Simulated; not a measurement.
# hypothetical GdAl3Fe: which magnetic order is lowest

A self-consistent run ends on one state, which hangs on the start. Several orders of hypothetical GdAl3Fe are therefore started and their energies compared.

Program: an electronic-structure code. Level of theory: PBE with U = 3.6 eV on Gd f; plane-wave spin-polarised DFT, collinear, default PAW files, relaxation of atoms and cell. Results are calculated unless marked as measured.

This is a report of a sequence of runs, with most program output left out.

In doubt: couplings from runs with rigid moments are approximate, which bears on exchange couplings and what follows from them.

**1. The starting structure**

It takes space group I4mm (No. 107, tetragonal). The conventional cell has a = 4.148 Å, b = 4.148 Å, c = 10.598 Å, α = 90.00°, β = 90.00°, γ = 90.00°. Nearest to Gd lie 12 Al at 3.09 to 3.38 Å and 4 Fe at 3.23 Å. Nearest to Al lie 1 Fe at 2.34 Å and 4 Al at 2.67 Å and 4 Gd at 3.09 Å. Nearest to Al lie 2 Fe at 2.43 Å and 6 Al at 2.67 to 2.93 Å and 4 Gd at 3.35 to 3.38 Å. Nearest to Fe lie 5 Al at 2.34 to 2.43 Å and 4 Gd at 3.23 Å. invented: GdAl3Cu (I4mm) with Fe for Cu. Farther neighbours are not listed.

Coordinates:

```cif
data_structure
_symmetry_space_group_name_H-M 'I4mm'
_symmetry_Int_Tables_number 107
_cell_length_a 4.1476
_cell_length_b 4.1476
_cell_length_c 10.5977
_cell_angle_alpha 90.000
_cell_angle_beta 90.000
_cell_angle_gamma 90.000
_cell_volume 182.31
loop_
_atom_site_label
_atom_site_type_symbol
_atom_site_symmetry_multiplicity
_atom_site_Wyckoff_symbol
_atom_site_fract_x
_atom_site_fract_y
_atom_site_fract_z
_atom_site_occupancy
Gd1 Gd 2 a 0.00000 0.00000 0.00079 1
Al1 Al 2 a 0.00000 0.00000 0.40806 1
Al2 Al 4 b 0.50000 0.00000 0.24897 1
Fe1 Fe 2 a 0.50000 0.50000 0.12922 1
```

**2. Coarse relaxation**

Lattice and positions are set free, within the symmetry that the program keeps.

The input, input.yaml:

```yaml
crystal:
  lattice:
    - [-2.073788, 2.073788, 5.29883]
    - [2.073788, -2.073788, 5.29883]
    - [2.073788, 2.073788, -5.29883]
  atoms:
    - { symbol: Gd, position: [0.00078957, 0.00078957, 0.0], spin: 7.0 }
    - { symbol: Al, position: [0.40805839, 0.40805839, 0.0] }
    - { symbol: Al, position: [0.24896763, 0.74896763, 0.5] }
    - { symbol: Al, position: [0.74896763, 0.24896763, 0.5] }
    - { symbol: Fe, position: [0.62921679, 0.62921679, 0.0], spin: 2.8 }
magnetization:
  spin_polarized: true
kpoints:
  mp_grid: { grid: [8, 8, 8] }
hamiltonian:
  xc: pbe
  hubbard: { sites: [{ species: Gd, l: f, u_eff: 3.6 }] }
scf:
  occupations: { method: fermi_dirac, width: 0.1 }
  lower_state_search: "off"
relax:
  adjacent_minimum: "off"
  f_tol: 0.05
  max_steps: 40
  cell: { stress_tol: 0.5 }
```

Command:

```console
$ dft run input.yaml --threads 2 --pin off --max-ram 5120MiB --backend cpu --events-out ev --progress --plain --runs-dir out
```

Elapsed: 2.3 min, on 2 threads of Arm Neoverse V1, shared host; peak memory 0.66 GiB; 4.6 min of CPU time.

The steps of the relaxation:

```csv
step,energy less that of the first step (eV),largest force component (eV/Å),pressure (GPa),volume (Å³)
1,0.0000,0.2704,1.94,91.15
2,-0.0426,0.0852,0.16,92.96
3,-0.0505,0.1211,0.15,92.88
4,-0.0527,0.0469,-0.25,93.23
5*,-0.0543,0.0481,-0.22,93.23
```

Relaxation steps marked * repeat the geometry before them on a plane-wave basis chosen anew for their cell, so energy and pressure can jump there.

The run keeps the 8 symmetry operations that it works with, so distortions that break them were not tested.

```csv
"conventional cell, symmetrised",before,after,change
a (Å),4.148,4.097,-1.2 %
b (Å),4.148,4.097,-1.2 %
c (Å),10.598,11.108,+4.8 %
volume (Å³/atom),18.23,18.65,+2.3 %
```

The atoms that moved most (Å, as changes of fractional coordinates times the final cell):

```csv
atom,dx,dy,dz,length
Gd1,0.000,0.000,0.064,0.064
Fe5,0.000,0.000,-0.056,0.056
Al2,0.000,0.000,0.012,0.012
Al3,0.000,0.000,-0.010,0.010
Al4,0.000,0.000,-0.010,0.010
```

The relaxed structure:

```xyz
5
Lattice="-2.0485 2.0485 5.5541 2.0485 -2.0485 5.5541 2.0485 2.0485 -5.5541" Properties=species:S:1:pos:R:3 pbc="T T T"
Gd    0.0000    0.0000    0.0731
Al    0.0000    0.0000    4.5448
Al    2.0485    0.0000    2.7553
Al    0.0000    2.0485    2.7553
Fe    0.0000    0.0000    6.9337
```

The relaxation ends with a largest force component of 0.048 eV/Å and a pressure of -0.22 GPa.

**3. Relaxation**

This relaxation starts from the cell in which the run before ended, with a plane-wave basis chosen for that cell.

input.yaml, the sections that differ from step 2:

```yaml
crystal:
  lattice:
    - [-2.0485107, 2.0485107, 5.55409683]
    - [2.0485107, -2.0485107, 5.55409683]
    - [2.0485107, 2.0485107, -5.55409683]
  atoms:
    - { symbol: Gd, position: [0.00657775, 0.00657775, 0.0], spin: 7.0 }
    - { symbol: Al, position: [0.40914058, 0.40914058, 0.0] }
    - { symbol: Al, position: [0.24804461, 0.74804461, 0.5] }
    - { symbol: Al, position: [0.74804461, 0.24804461, 0.5] }
    - { symbol: Fe, position: [0.62419246, 0.62419246, 0.0], spin: 2.8 }
kpoints:
  mp_grid: { grid: [12, 12, 12] }
relax:
  adjacent_minimum: "off"
  f_tol: 0.01
  max_steps: 60
  cell: {}
# magnetization, hamiltonian, scf: as in step 2
```

It took 4.1 min on 2 threads; peak memory 1.2 GiB.

Relaxation path:

```csv
step,energy less that of the first step (eV),largest force component (eV/Å),pressure (GPa),volume (Å³)
1,0.0000,0.0541,-0.23,93.23
2,-0.0005,0.0089,-0.01,92.98
3*,-0.0004,0.0089,-0.01,92.98
```

Relaxation steps marked * repeat the geometry before them on a plane-wave basis chosen anew for their cell, so energy and pressure can jump there.

Forces are held to the 8 operations that the run works with; a distortion that breaks them can't arise in this run.

```csv
"conventional cell, symmetrised",before,after,change
a (Å),4.097,4.090,-0.2 %
b (Å),4.097,4.090,-0.2 %
c (Å),11.108,11.114,+0.1 %
volume (Å³/atom),18.65,18.60,-0.3 %
```

Final coordinates:

```xyz
5
Lattice="-2.0452 2.0452 5.5571 2.0452 -2.0452 5.5571 2.0452 2.0452 -5.5571" Properties=species:S:1:pos:R:3 pbc="T T T"
Gd    0.0000    0.0000    0.0735
Al    0.0000    0.0000    4.5512
Al    2.0452    0.0000    2.7551
Al    0.0000    2.0452    2.7551
Fe    0.0000    0.0000    6.9364
```

**4. Run 1 (ferro ++)**

The first start has every moment pointing the same way.

input.yaml, the sections that differ from step 3:

```yaml
crystal:
  lattice:
    - [-2.04521747, 2.04521747, 5.55705672]
    - [2.04521747, -2.04521747, 5.55705672]
    - [2.04521747, 2.04521747, -5.55705672]
  atoms:
    - { symbol: Gd, position: [0.0066139, 0.0066139, 0.0], spin: 7.0 }
    - { symbol: Al, position: [0.40949725, 0.40949725, 0.0] }
    - { symbol: Al, position: [0.24788867, 0.74788867, 0.5] }
    - { symbol: Al, position: [0.74788867, 0.24788867, 0.5] }
    - { symbol: Fe, position: [0.62411152, 0.62411152, 0.0], spin: 2.8 }
checkpoint:
  write: ground.run
  compress: false
  write_wavefunctions: false
  write_every: 100000
# magnetization, kpoints, hamiltonian, scf: as in step 3
# relax: removed
```

Elapsed: 1.8 min, on 2 threads; peak memory 1.1 GiB; 3.4 min of CPU time.

Site moment by atom:

```csv
atom,site moment (μB)
Gd1,7.06
Al2,-0.01
Al3,-0.02
Al4,-0.02
Fe5,1.64
```

The run ends ferromagnetic, with moments up to 7.06 μB.

**5. Start 2: antiferro q=(0,1/2,0) +−+−**

Wavevectors q are in fractions of the reciprocal vectors of the first cell as typed.

Opposed moments come next; the k mesh has the same density, so that energies compare.

The cell is doubled to 10 atoms to hold this order.

input.yaml, the sections that differ from step 4:

```yaml
crystal:
  lattice:
    - [-2.04521747, 2.04521747, 5.55705672]
    - [4.09043494, -4.09043494, 11.11411344]
    - [2.04521747, 2.04521747, -5.55705672]
  atoms:
    - { symbol: Gd, position: [0.0066139, 0.00330695, 0.0], spin: 7.0 }
    - { symbol: Gd, position: [0.0066139, 0.50330695, 0.0], spin: -7.0 }
    - { symbol: Al, position: [0.40949725, 0.204748625, 0.0] }
    - { symbol: Al, position: [0.40949725, 0.704748625, 0.0] }
    - { symbol: Al, position: [0.24788867, 0.373944335, 0.5] }
    - { symbol: Al, position: [0.24788867, 0.873944335, 0.5] }
    - { symbol: Al, position: [0.74788867, 0.123944335, 0.5] }
    - { symbol: Al, position: [0.74788867, 0.623944335, 0.5] }
    - { symbol: Fe, position: [0.62411152, 0.31205576, 0.0], spin: 2.8 }
    - { symbol: Fe, position: [0.62411152, 0.81205576, 0.0], spin: -2.8 }
kpoints:
  mp_grid: { grid: [12, 6, 12] }
output:
  write_density: true
  write_potential: true
  elf: true
  volumetric_format: npy
# magnetization, hamiltonian, scf, checkpoint: as in step 4
```

It took 5.7 min on 2 threads; peak memory 4 GiB.

Residual by cycle:

cycle, log10 residual and a bar from the least value:
```
        1        1.8 ##############################
        3        0.8 ###########################
        4       -0.9 ######################
        6       -1.9 ###################
        8        0.7 ###########################
        9       -2.0 ###################
       11       -3.1 ###############
       12       -4.4 ############
       14       -3.8 #############
       16       -5.6 ########
       17       -6.9 ####
       19       -8.3
```

The run was cut off at its time limit.

After 19 cycles the residual stands at 5.2e-9.

**6. Start 3: antiferro q=(0,0,1/2) +−−+**

A self-consistent run from these starting moments shows which magnetic state they lead to.

The cell is doubled to 10 atoms to hold this order.

input.yaml, the sections that differ from step 5:

```yaml
crystal:
  lattice:
    - [-2.04521747, 2.04521747, 5.55705672]
    - [2.04521747, -2.04521747, 5.55705672]
    - [4.09043494, 4.09043494, -11.11411344]
  atoms:
    - { symbol: Gd, position: [0.0066139, 0.0066139, 0.0], spin: 7.0 }
    - { symbol: Gd, position: [0.0066139, 0.0066139, 0.5], spin: -7.0 }
    - { symbol: Al, position: [0.40949725, 0.40949725, 0.0] }
    - { symbol: Al, position: [0.40949725, 0.40949725, 0.5] }
    - { symbol: Al, position: [0.24788867, 0.74788867, 0.25] }
    - { symbol: Al, position: [0.24788867, 0.74788867, 0.75] }
    - { symbol: Al, position: [0.74788867, 0.24788867, 0.25] }
    - { symbol: Al, position: [0.74788867, 0.24788867, 0.75] }
    - { symbol: Fe, position: [0.62411152, 0.62411152, 0.0], spin: -2.8 }
    - { symbol: Fe, position: [0.62411152, 0.62411152, 0.5], spin: 2.8 }
kpoints:
  mp_grid: { grid: [12, 12, 6] }
# magnetization, hamiltonian, scf, checkpoint: as in step 5
# output: removed
```

Wall time 3.4 min (2 threads); peak memory 2.6 GiB.

Site moment by atom:

```csv
atom,site moment (μB)
Gd1,7.09
Gd2,-7.09
Al3,0.02
Al4,-0.02
Al5,0.00
Al6,0.00
Al7,0.00
Al8,0.00
Fe9,-1.51
Fe10,1.51
```

The run ends antiferromagnetic, with moments up to 7.09 μB, 6.60 meV an atom above the first run in free energy.

**7. Start 4: antiferro q=(0,1/2,0) +−−+**

The density is converged from the given moments; the state reached depends on that start.

The cell is doubled to 10 atoms to hold this order.

This run holds the same structure in another cell (b 6.265 → 12.529 Å, c 12.529 → 6.265 Å).

input.yaml, the sections that differ from step 6:

```yaml
crystal:
  lattice:
    - [-2.04521747, 2.04521747, 5.55705672]
    - [4.09043494, -4.09043494, 11.11411344]
    - [2.04521747, 2.04521747, -5.55705672]
  atoms:
    - { symbol: Gd, position: [0.0066139, 0.00330695, 0.0], spin: 7.0 }
    - { symbol: Gd, position: [0.0066139, 0.50330695, 0.0], spin: -7.0 }
    - { symbol: Al, position: [0.40949725, 0.204748625, 0.0] }
    - { symbol: Al, position: [0.40949725, 0.704748625, 0.0] }
    - { symbol: Al, position: [0.24788867, 0.373944335, 0.5] }
    - { symbol: Al, position: [0.24788867, 0.873944335, 0.5] }
    - { symbol: Al, position: [0.74788867, 0.123944335, 0.5] }
    - { symbol: Al, position: [0.74788867, 0.623944335, 0.5] }
    - { symbol: Fe, position: [0.62411152, 0.31205576, 0.0], spin: -2.8 }
    - { symbol: Fe, position: [0.62411152, 0.81205576, 0.0], spin: 2.8 }
kpoints:
  mp_grid: { grid: [12, 6, 12] }
# magnetization, hamiltonian, scf, checkpoint: as in step 6
```

Wall time 5.3 min (2 threads); peak memory 3.9 GiB; 11 min of CPU time.

The run ends antiferromagnetic, with moments up to 7.08 μB, 1.28 meV an atom above the first run in free energy.

**8. Ranking**

Lowest of the starts tried; no proof of the ground state. Ranking, by row:

```csv
typed order,final state,order kept,energy over the lowest (meV an atom),energy (meV a magnetic atom),largest moment (μB),net moment (μB a cell),atoms
ferro ++,ferromagnetic,yes,0,0,7.058,8.884,5
"antiferro q=(0,1/2,0) +--+",antiferromagnetic,yes,1.283,3.208,7.082,0,10
"antiferro q=(0,0,1/2) +--+",antiferromagnetic,yes,6.598,16.5,7.091,0,10
```

**9. Against a Heisenberg model**

Couplings from a run on the lowest state (rigid moments), for some of the shells:

```csv
pair,distance (Å),mean J (meV),range within the shell (meV)
Fe–Gd,3.17,-0.487,0
Gd–Gd,4.09,-0.443,0
Fe–Fe,4.09,6.62,0
Fe–Gd,4.25,-1.30,0
Gd–Gd,5.78,0.149,0
Fe–Fe,5.78,-1.21,0
Fe–Gd,5.90,0.272,0
Gd–Gd,6.26,-0.0590,0
Fe–Fe,8.18,-1.54,0
```

With E = −Σ J e·e over ordered pairs, summed pair by pair out to 11.84 Å, the orders cost (meV a magnetic atom):

```csv
typed order,self-consistent,from the couplings
ferro ++,0.0,0.0
"antiferro q=(0,1/2,0) +--+",3.2,11.7
"antiferro q=(0,0,1/2) +--+",16.5,26.9
```

**10. Results**

* lowest state found: ferromagnetic (typed ferro ++)
* largest site moment in that state: 7.06 μB
* net moment a cell in that state: 8.88 μB
* next state: antiferromagnetic, 3.21 meV a magnetic atom higher

In words: Of the runs that finished, the ferromagnetic state from the start «ferro ++» lies lowest, with moments up to 7.06 μB, 3.2 meV a magnetic atom below the next, an antiferromagnetic state. A coupling run on the lowest state with moments reads a negative rotation (-8.4 meV a cell at q = (0.21, 0.21, 0.29) of its cell, a point of a coarse mesh), so another order, collinear or not, may lie lower; for orders in the ranking the self-consistent energies outweigh this reading. The couplings rank the orders as the self-consistent runs do; the largest miss is 10.4 meV, on an order at 16.5 meV. Not in the ranking, since the run did not finish: «antiferro q=(0,1/2,0) +−+−». Over both relaxations the volume changed by +2.0 %. The shortest Fe–Fe distance went from 4.15 to 4.09 Å.

Caveats: Only free energies at a smearing of 0.1 eV are compared; with states at the Fermi level the differences shift at zero width. Only the starts of this study were tried; further patterns, canted and longer-period orders are not in the ranking. The program's own search for lower states was off in the run that this rests on. The 4f shell is half filled, so it carries no orbital moment to first order.

[Logs and program files are shortened in this print: banners, set-up blocks, solver, clock and traceback lines can be left out without a mark of their own.]

[Logs are printed without paths, hosts, clocks, repeated set-up lines and the standing remarks that a program may print on its own settings, such as how far it seeks lower states.]

[Hosts, paths, dates, database ids (printed as entryN), source tags and the programs' standing remarks are cut or masked in the printed files.]

[Where a cell is said to come from a database of computed structures, the database is the Materials Project.]
